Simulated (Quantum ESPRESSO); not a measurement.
# Nd L₃ ELNES/XANES of Nd (Im-3m) from DFT, part 3 of 3

Aim: the near-edge shape at the Nd L₃ edge of Nd (Im-3m), and what the core hole does to it.

Quantum ESPRESSO 7.5; X-ray absorption near-edge structure, plane-wave PAW PBEsol, one-electron final states by a Lanczos continued fraction.

So far. Step 3 (Spectrum without a core hole, Nd atom 1): Main maxima below 30 eV (height): 4.1 eV (1.54). At an L edge the dipole rule selects empty d (and weakly s) states on the absorber, and the strong line at the onset measures the empty part of its d band. Step 7 (Spectrum with XCH, Nd atom 1): Main maxima below 30 eV (height): 3.3 eV (1.66). 

This is not the structure that Nd takes at ambient pressure and room temperature (hexagonal, No. 194); it is a model or a phase of other conditions.

## 10. Spectrum with HCH, Nd atom 1

Changed against the first core-hole run: core hole from full to half.

Contents of xspectra.in:

```
&input_xspectra
   calculation='xanes_dipole', edge='L3'
   prefix='x', outdir='tmp', xiabs=1, xe0=10.3955
   xonly_plot=.false., x_save_file='xanes.sav'
   xniter=3000, xcheck_conv=20, xerror=0.005
   xcoordcrys=.false., xepsilon(1)=1, xepsilon(2)=0, xepsilon(3)=0
/
&plot
   xnepoint=501, xemin=-10, xemax=70, terminator=.true., cut_occ_states=.true.
   xgamma=0.4
/
&pseudos
   filecore='../Nd.wfc'
/
&cut_occ
   cut_desmooth=0.1, cut_stepl=0.05, cut_stepu=0.05, cut_ierror=1e-5
/
6 6 6 0 0 0
```

Command:

```bash
OMP_NUM_THREADS=1 mpirun --oversubscribe --bind-to none -np 4 xspectra.x -nk 4 -in xspectra.in > xspectra.out
```

Log:

```text
     [... banner and references ...]
Reading input_file

     calculation: xanes_dipole

     xepsilon  [cartesian coordinates]:   1.000000   0.000000   0.000000

     xonly_plot: FALSE
        => complete calculation: Lanczos + spectrum plot

     filecore (core-wavefunction file): ../Nd.wfc

     main plot parameters:
        cut_occ_states: TRUE
        gamma_mode:  constant
        -> using xgamma [eV]:  0.40
        xemin [eV]: -10.00
        xemax [eV]:  70.00
        xnepoint:  501
        xe0 [eV]:  10.395500 (energy zero read in input file)

[...]
Results of STEP 1 successfully written in x_save_file
     x_save_file name:
     ->  xanes.sav
     x_save_file version:  2

     ... End STEP 1 ...

     ... Begin STEP 2 ...

     The spectrum is calculated using the following parameters:
        xe0 [eV]:   10.3955
        the occupied states are elimintate from the spectrum
        xemin [eV]: -10.00
        xemax [eV]:  70.00
        xnepoint:  501
        constant broadening parameter [eV]:    0.400
        Core level energy [eV]:  -6208.
         (from electron binding energy of neutral atoms in X-ray data booklet)

     Cross-section successfully written in xanes.dat

     ... End STEP 2 ...

                                END JOB XSpectra
```

The job ended after 95 s (4 MPI ranks of AMD EPYC 9R45, shared host; peak memory 0.11 GiB; 6.3 min of CPU time).

```csv
E (eV),first run,this run
-2.0,0.39,0.37
-1.0,0.59,0.56
0.0,0.89,0.84
1.0,1.18,1.09
2.0,1.43,1.31
3.0,1.64,1.54
4.0,1.58,1.59
5.0,1.33,1.38
6.0,1.12,1.16
7.0,1.01,1.04
8.0,0.96,0.98
9.0,0.93,0.96
10.0,0.91,0.93
11.0,0.88,0.90
12.0,0.84,0.86
13.0,0.81,0.83
14.0,0.77,0.80
15.0,0.75,0.77
16.0,0.75,0.76
17.0,0.76,0.76
18.0,0.76,0.77
19.0,0.76,0.77
20.0,0.75,0.76
21.0,0.74,0.75
22.0,0.76,0.76
23.0,0.76,0.77
24.0,0.73,0.74
25.0,0.68,0.70
26.0,0.65,0.66
27.0,0.66,0.66
28.0,0.70,0.70
29.0,0.74,0.73
30.0,0.77,0.77
31.0,0.78,0.78
32.0,0.76,0.77
```

Against the first run the r.m.s. difference is 4 %. The highest intensity below 24 eV goes from 3.3 eV (1.66) to 3.6 eV (1.60).

## 11. With and without the hole

Both curves are counted from their own zero, so only the shift of weight within the empty states shows.

| E (eV) | no hole | XCH |
| --- | --- | --- |
| -2.0 | 0.32 | 0.39 |
| -1.0 | 0.48 | 0.59 |
| 0.0 | 0.72 | 0.89 |
| 1.0 | 0.94 | 1.18 |
| 2.0 | 1.14 | 1.43 |
| 3.0 | 1.38 | 1.64 |
| 4.0 | 1.54 | 1.58 |
| 5.0 | 1.42 | 1.33 |
| 6.0 | 1.21 | 1.12 |
| 7.0 | 1.09 | 1.01 |
| 8.0 | 1.03 | 0.96 |
| 9.0 | 1.01 | 0.93 |
| 10.0 | 0.97 | 0.91 |
| 11.0 | 0.94 | 0.88 |
| 12.0 | 0.90 | 0.84 |
| 13.0 | 0.87 | 0.81 |
| 14.0 | 0.83 | 0.77 |
| 15.0 | 0.80 | 0.75 |
| 16.0 | 0.79 | 0.75 |
| 17.0 | 0.80 | 0.76 |
| 18.0 | 0.80 | 0.76 |
| 19.0 | 0.79 | 0.76 |
| 20.0 | 0.77 | 0.75 |
| 21.0 | 0.79 | 0.74 |
| 22.0 | 0.80 | 0.76 |
| 23.0 | 0.78 | 0.76 |
| 24.0 | 0.76 | 0.73 |
| 25.0 | 0.72 | 0.68 |
| 26.0 | 0.69 | 0.65 |
| 27.0 | 0.69 | 0.66 |
| 28.0 | 0.73 | 0.70 |
| 29.0 | 0.75 | 0.74 |
| 30.0 | 0.75 | 0.77 |
| 31.0 | 0.78 | 0.78 |
| 32.0 | 0.82 | 0.76 |

With each curve scaled to its own mean, the area from −2 to 6 eV with the hole is 9.4 against 8.4, and the centre of weight from −1 to 20 eV moves by -0.5 eV (first and strongest maxima below 20 eV: 4.1 eV (1.54) without the hole, 3.3 eV (1.66) with it), a small effect on these measures.

## 12. Runs not followed above

These runs aren't followed: redraws of a spectrum that repeat one shown, runs with a planted fault or a state judged unsound, or a program's part that gave no sound spectrum.

| program | step | status | elapsed |
| --- | --- | --- | --- |
| Quantum ESPRESSO | no core hole, redrawn | converged | 14 s |
| Quantum ESPRESSO | spectrum with XCH, redrawn | converged | 7.7 s |

## 13. Summary of results

| Property | Result |
| --- | --- |
| absorber and edge | Nd L₃, atom 1 of the ground-state input (counted from 1) |
| surroundings | 8 Nd at 3.59 Å and 6 Nd at 4.15 Å (cube and octahedron, as in bcc, site symmetry m-3m) |
| highest intensity below 24 eV | 3.3 eV above the zero, height 1.66 |

The Nd L₃ edge of atom 1, with 8 Nd at 3.59 Å and 6 Nd at 4.15 Å (cube and octahedron, as in bcc, site symmetry m-3m), has its highest intensity of the first 24 eV at 3.3 eV above the zero, 1.7 times the mean level of the first 20 eV (Lorentzian half width 1.82 eV (not a setting of the program: the run's 0.4 eV curve was folded afterwards with a further Lorentzian)). With each curve scaled to its own mean, the area from −2 to 6 eV with the hole is 9.4 against 8.4, and the centre of weight from −1 to 20 eV moves by -0.5 eV (first and strongest maxima below 20 eV: 4.1 eV (1.54) without the hole, 3.3 eV (1.66) with it), a small effect on these measures. Changing the core hole from full to half alters the shape by 4 % r.m.s., so the result is insensitive to this choice. Only the L₃ part is meant: spin–orbit coupling of the core level isn't computed and the L₂ copy isn't added. The run has no spin polarisation, although Nd can carry a moment. Lanthanide 4f electrons are frozen in the core. The holes are only 5.9 Å apart, so the shape is probably not converged with cell size; no larger cell was run here. Lifetime broadening is put in by hand, and intensities beyond about 20 eV depend on it and on the partial waves; weight that the partial waves miss at high energy is lost. The structure is a computed Materials Project entry and may be a hypothetical form.

[Banner, clock and machine lines of the logs are left out without a mark of their own.]

[Logs are printed without paths, hosts, clocks, repeated set-up lines and the standing remarks that a program may print on its own settings, such as how far it seeks lower states.]

[Hosts, paths, dates, database ids (printed as entryN), source tags and the programs' standing remarks are cut or masked in the printed files.]

[Lists of maxima count a maximum above −3 eV only where it reaches 4 % of the highest in the window and stands out from its surroundings by 2 % of it (1.5 % where it reaches 55 %); shoulders and weaker maxima are passed over, and of the rest the first, up to two pre-edge ones and the few strongest are named.]
